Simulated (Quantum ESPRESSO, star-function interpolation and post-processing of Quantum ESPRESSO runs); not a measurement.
# Lorenz number and thermopower of p-type rutile TiO₂ at 300 K and 3×10²⁰ holes per cm³

## What is wanted

To separate the lattice part from a measured thermal conductivity, one subtracts the carriers' share, $\kappa_e=L\sigma T$. The Sommerfeld value of $L$ holds for a metal. At the hole density chosen here the carriers are neither a metal's nor a dilute gas, so $L$ has to be worked out, and the same integrals give the thermopower.

The doping is hypothetical. Rutile is ordinarily an n-type oxide, and band conduction by holes at this density is not established.

## Model

Hole energy $E$ is counted from the valence-band edge into the band, and the carrier charge is $q=+e$. In the relaxation-time approximation a field $\mathcal E$ (including the gradient of the chemical potential $\mu$) and a temperature gradient change the occupation by

$$\delta f=\tau v\left(-\frac{\partial f}{\partial E}\right)\left[q\mathcal E-\frac{E-\mu}{T}\nabla T\right].$$

Summing $qv\,\delta f$ and $(E-\mu)v\,\delta f$ over states gives the charge and heat currents

$$j=L_0\mathcal E-\frac{L_1}{qT}\nabla T,\qquad j_Q=\frac{L_1}{q}\mathcal E-\frac{L_2}{q^2T}\nabla T,$$

$$L_p=\int\sigma(E)(E-\mu)^p\left(-\frac{\partial f}{\partial E}\right)dE,\qquad \sigma(E)=q^2\tau\langle v_i^2\rangle g(E),$$

where $g(E)$ is the density of states. Thus $\sigma=L_0$. Setting $j=0$ gives

$$S=\frac{L_1}{qTL_0},\qquad \kappa_e=\frac{1}{q^2T}\left(L_2-\frac{L_1^2}{L_0}\right).$$

With $x=E/k_BT$, $\eta=\mu/k_BT$, and averages taken under the weight $\sigma(x)(-\partial f/\partial x)$,

$$L=\frac{\kappa_e}{\sigma T}=\left(\frac{k_B}{e}\right)^2\left(\langle x^2\rangle-\langle x\rangle^2\right),\qquad S=\frac{k_B}{e}\left(\langle x\rangle-\eta\right).$$

The next approximation is a single parabolic, ellipsoidal valley. There $\langle v_i^2\rangle=2E/3m_i$ and $g\propto\sqrt E$. With constant $\tau$, $\sigma(x)\propto x^{3/2}$ in every direction; the masses and $\tau$ enter only the prefactor and cancel. Integration by parts gives

$$\int_0^\infty x^s\left(-\frac{\partial f}{\partial x}\right)dx=s\int_0^\infty x^{s-1}f\,dx=\Gamma(s+1)F_{s-1}(\eta),$$

where $F_j(\eta)=\frac{1}{\Gamma(j+1)}\int_0^\infty\frac{x^j\,dx}{1+e^{x-\eta}}$. Taking $s=3/2,\,5/2,\,7/2$,

$$\langle x\rangle=\frac52\frac{F_{3/2}}{F_{1/2}},\qquad \langle x^2\rangle=\frac{35}{4}\frac{F_{5/2}}{F_{1/2}}.$$

Without degeneracy every $F_j$ tends to $e^\eta$, and the variance is $35/4-25/4=5/2$. At strong degeneracy $\sigma(x)$ is nearly constant across the thermal window, and with $y=x-\eta$ the variance becomes

$$\int_{-\infty}^{\infty}y^2\left(-\frac{\partial f}{\partial y}\right)dy=4\int_0^\infty\frac{y\,dy}{e^y+1}=\frac{\pi^2}{3}.$$

The density fixes $\eta$. Integrating $g(E)f(E)$ gives $p=N_vF_{1/2}(\eta)$, with $N_v=2(2\pi m_dk_BT/h^2)^{3/2}$ for one valley and $m_d$ the geometric mean of its three masses.

## Working

The starting structure for the calculations came from the Crystallography Open Database.

| quantity | symbol | value | unit | origin |
| --- | --- | --- | --- | --- |
| temperature | $T$ | 300 | K | chosen condition |
| hole density | $p$ | 3.00×10²⁰ | cm⁻³ | chosen condition |
| longitudinal mass of the valence valley at the Γ point | $m_l$ | 4.16 | m₀ | computed [1] |
| transverse mass (twofold) of the valence valley at the Γ point | $m_t$ | 2.46 | m₀ | computed [1] |
| number of equivalent valleys in the zone | $g$ | 1 | – | computed [1] |
| distance to the next valence band at the same k point (context) | $\Delta E_{band}$ | 0.441 | eV | computed [1] |
| fundamental gap, direct, from the Γ point to the Γ point (context) | $E_g$ | 1.88 | eV | computed [1] |
| measured gap of the crystal, as context (experimental band gap, quoted) | $E_g^{exp}$ | 3.03 | eV | measured [2] |

[1] Computed: Quantum ESPRESSO 7.5, DFT PBEsol, spin-orbit coupling, plane waves, PseudoDojo fully relativistic norm-conserving pseudopotentials.

[2] Measured: "Polaron-induced phonon localization and stiffening in rutile TiO$_2$" (2016, arXiv:1612.05679); literature value quoted in passing in the theory discussion; measurement method and temperature not stated.

Constants: $k_B$ = 8.6173×10⁻⁵ eV/K; $h$ = 6.6261×10⁻³⁴ J s; $k_B$ = 1.3806×10⁻²³ J/K; $m_0$ = 9.1094×10⁻³¹ kg; $e$ = 1.6022×10⁻¹⁹ C.

The thermal energy is

$$k_BT=(8.6173\times10^{-5}\ \mathrm{eV/K})(300\ \mathrm K)=0.02585\ \mathrm{eV}.$$

The next valence band at Γ lies about 17 times this energy deeper, so one band suffices for the count. The gap is far larger still, and minority carriers are negligible.

The density-of-states mass is

$$m_d=(m_lm_t^2)^{1/3}=(4.16\times2.46^2)^{1/3}m_0=2.93\,m_0.$$

For the free-electron mass, with $10^{-6}$ converting m⁻³ to cm⁻³,

$$N_0=2\left[\frac{2\pi(9.1094\times10^{-31})(1.3806\times10^{-23})(300)}{(6.6261\times10^{-34})^2}\right]^{3/2}\times10^{-6}=2.509\times10^{19}\ \mathrm{cm^{-3}}.$$

With one valley,

$$N_v=1\times2.93^{3/2}\times2.509\times10^{19}=1.26\times10^{20}\ \mathrm{cm^{-3}},$$

$$u=\frac{p}{N_v}=\frac{3.00\times10^{20}}{1.26\times10^{20}}=2.381.$$

The Joyce–Dixon series inverts $u=F_{1/2}(\eta)$:

$$\eta=\ln u+\frac{u}{\sqrt8}-\left(\frac{\sqrt3}{9}-\frac{3}{16}\right)u^2=0.8675+0.8418-0.02806=1.681.$$

The Fermi level lies inside the band, by less than two thermal energies. Numerical quadrature of the defining integral at this $\eta$ gives the following values.

Fermi-Dirac integrals at this η (normalised Fermi-Dirac integrals F_j(η) = [1/Γ(j+1)] ∫₀^∞ x^j dx/(1 + e^{x−η}) by numerical quadrature):

| j | F_j(η) |
| --- | --- |
| 1/2 | 2.3782 |
| 3/2 | 3.3369 |
| 5/2 | 4.0818 |

The tabulated $F_{1/2}$ reproduces $u$ to about 0.1 %, which checks the series. The averages are

$$\langle x\rangle=2.5\times\frac{3.3369}{2.3782}=3.5078,\qquad \langle x^2\rangle=8.75\times\frac{4.0818}{2.3782}=15.018.$$

With

$$\left(\frac{k_B}{e}\right)^2=\left(\frac{1.3806\times10^{-23}}{1.6022\times10^{-19}}\right)^2=0.7425\times10^{-8}\ \mathrm{V^2/K^2},$$

the Lorenz number and its Sommerfeld limit are

$$L=0.7425\times10^{-8}\,(15.018-3.5078^2)=2.01\times10^{-8}\ \mathrm{V^2/K^2},$$

$$L_0^{\mathrm{Somm}}=\frac{\pi^2}{3}\times0.7425\times10^{-8}=2.44\times10^{-8}\ \mathrm{V^2/K^2}.$$

The thermopower, positive for holes, is

$$S=\frac{1.3806\times10^{-23}}{1.6022\times10^{-19}}\,(3.5078-1.681)\times10^6=157.4\ \mathrm{\mu V/K}.$$

| step | symbol | value | unit |
| --- | --- | --- | --- |
| thermal energy | $k_BT$ | 0.02585 | eV |
| density-of-states mass of one valley | $m_d$ | 2.93 | m₀ |
| effective density of states for a free-electron mass | $N_0$ | 2.509×10¹⁹ | cm⁻³ |
| effective density of states of the edge valleys | $N_v$ | 1.26×10²⁰ | cm⁻³ |
| reduced density | $u$ | 2.381 | – |
| reduced Fermi level (Joyce-Dixon series) | $\eta$ | 1.681 | – |
| F_{1/2}(η) | $F_{1/2}$ | 2.3782 | – |
| F_{3/2}(η) | $F_{3/2}$ | 3.3369 | – |
| F_{5/2}(η) | $F_{5/2}$ | 4.0818 | – |
| mean transported energy in units of k_BT | $\langle x\rangle$ | 3.5078 | – |
| mean square | $\langle x^2\rangle$ | 15.018 | – |
| (k_B/e)² | $(k_B/e)^2$ | 0.7425 | 10⁻⁸ V²/K² |
| Lorenz number | $L$ | 2.01 | 10⁻⁸ V²/K² |
| Sommerfeld value | $L_0$ | 2.44 | 10⁻⁸ V²/K² |
| thermopower | $S$ | 157.4 | μV/K |

## How far the parabola can be trusted

The reference is a computed one: Boltzmann transport at constant $\tau$ over the full PBEsol bands, kept rigid under doping.

| quantity | by hand | reference | unit | hand value less reference |
| --- | --- | --- | --- | --- |
| Lorenz number, parabolic band | 2.01 | 1.96 (a) | 10⁻⁸ V²/K² | +0.050 (+2.6 %) |
| Sommerfeld value used at this density | 2.44 | 1.96 (a) | 10⁻⁸ V²/K² | +0.480 (+24 %) |
| thermopower | 157.4 | 125.4 (a) | μV/K | +32.0 (+26 %) |
| reduced Fermi level η | 1.681 | 2.31 (a) | – | −0.629 |

(a) Full calculation: star-function interpolation and post-processing of Quantum ESPRESSO runs, DFT PBEsol, spin-orbit coupling, plane waves, PseudoDojo fully relativistic norm-conserving pseudopotentials.

The Lorenz number is 2.6 % high, but the thermopower is 26 % high and $\eta$ is too low by 0.629. The good value of $L$ therefore does not show that the band model is good.

Since $dF_j/d\eta=F_{j-1}$, the slope of the thermopower is

$$\frac{dS}{d\eta}=\frac{k_B}{e}\left[\frac52\left(1-\frac{F_{3/2}F_{-1/2}}{F_{1/2}^2}\right)-1\right],$$

about −40 μV/K per unit of $\eta$, with $F_{-1/2}\approx1.3$. The error in $\eta$ thus accounts for roughly 20 to 25 of the 32.0 μV/K. The remainder points to a $\sigma(E)$ that rises more slowly than $E^{3/2}$.

The same differentiation gives $L$ a slope of only about $+0.07\times10^{-8}$ V²/K² per unit of $\eta$; two large terms nearly cancel, so $F_{-1/2}$ must be carried to four figures there. Correcting $\eta$ alone would raise $L$ and roughly double its excess over the reference. Part of the close agreement is a cancellation of errors.

The higher $\eta$ of the reference means that its bands hold fewer states near the edge than the parabola does. Extra valleys, a second band, or a mass growing with energy would all add states, so they have the wrong sign. From the series, $\eta$ falls by about 2.7 per unit of $\ln m_d$, so a mass some 20 % smaller would remove the difference.

The full calculation shows where the states are missing. For a dilute hole gas at 300 K its density-of-states mass is about 2.6 m₀, already some 10 % below the fitted one. The larger reduction needed at the present density means that the reference band steepens away from Γ. Whether this steepening belongs to the Kohn–Sham band or comes from the interpolation is open. The mesh gives reason for care: the mean Fermi wavevector, $(3\pi^2p)^{1/3}$, is roughly 0.2 Å⁻¹, and one step of the 8 × 8 × 12 mesh is of similar size for a cell edge of a few ångström. The reference thus has few computed points inside the region that decides the result.

## Answer and its doubt

For constant $\tau$, use $L\approx2.0\times10^{-8}$ V²/K², with a doubt of about $0.1\times10^{-8}$ from the band shape. The Sommerfeld value would overstate the electronic heat conduction by 24 % against the full-band result. The thermopower is less certain: the parabola gives 157.4 μV/K and the full bands 125.4 μV/K, and the gap between them should be carried as the doubt.

Scattering can matter more than the band shape. For $\tau\propto E^{-1/2}$ the non-degenerate weight is $xe^{-x}$, with variance 2 instead of 5/2. That lowers $L$ by about $0.4\times10^{-8}$ V²/K² in this limit, and by less at the present degeneracy. Rutile is also strongly polar, with a soft polar phonon mode. Inelastic scattering by polar phonons is not described by one $\tau(E)$, and if the holes become small polarons that move by hopping, this band formula does not apply.

## What would do better

The first step is to repeat the full-band calculation on a denser mesh around Γ and to compare the bands there with the fitted parabola. This would show whether the steepening belongs to the band or to the interpolation. Because estimate and reference share the same Kohn–Sham bands, a separate calculation with a better functional is needed to test the masses; an error of 10 % in $m_d$ moves $S$ by roughly 10 μV/K. After that come energy-dependent electron–phonon scattering rates and a test of whether the holes self-trap. On a sample that could be doped this far, Hall density, conductivity and thermopower measured together would test $\eta$ and the scattering law.

## A neighbouring quantity

The same $\sigma(E)$ gives the ratio of the electrical conductivities along and across the tetragonal axis. For an isotropic relaxation time it is the inverse ratio of the longitudinal and transverse masses, whatever the hole density. Comparing it with the full-band ratio would test whether the ellipsoid at Γ keeps its shape over the occupied energies, though not whether both masses are too heavy by a common factor.

Wall times in the study that this comes from, which may hold more runs than are used here (Quantum ESPRESSO's pw.x, PBEsol, spin-orbit, TiO2, 6 atoms, cutoff 84 Ry), all on 4 MPI ranks of Arm Neoverse V1, shared host:

| run | k-mesh | dense mesh | wall time |
| --- | --- | --- | --- |
| SCF | 6×6×10 | – | 8.2 min |
| states at fixed density | 8×8×12 | 8×8×12 | 4.4 min |
| bands at fixed density | – | – | 8.4 min |

Each time is that of one step. Some steps read the files of earlier runs, which need not all be listed here.
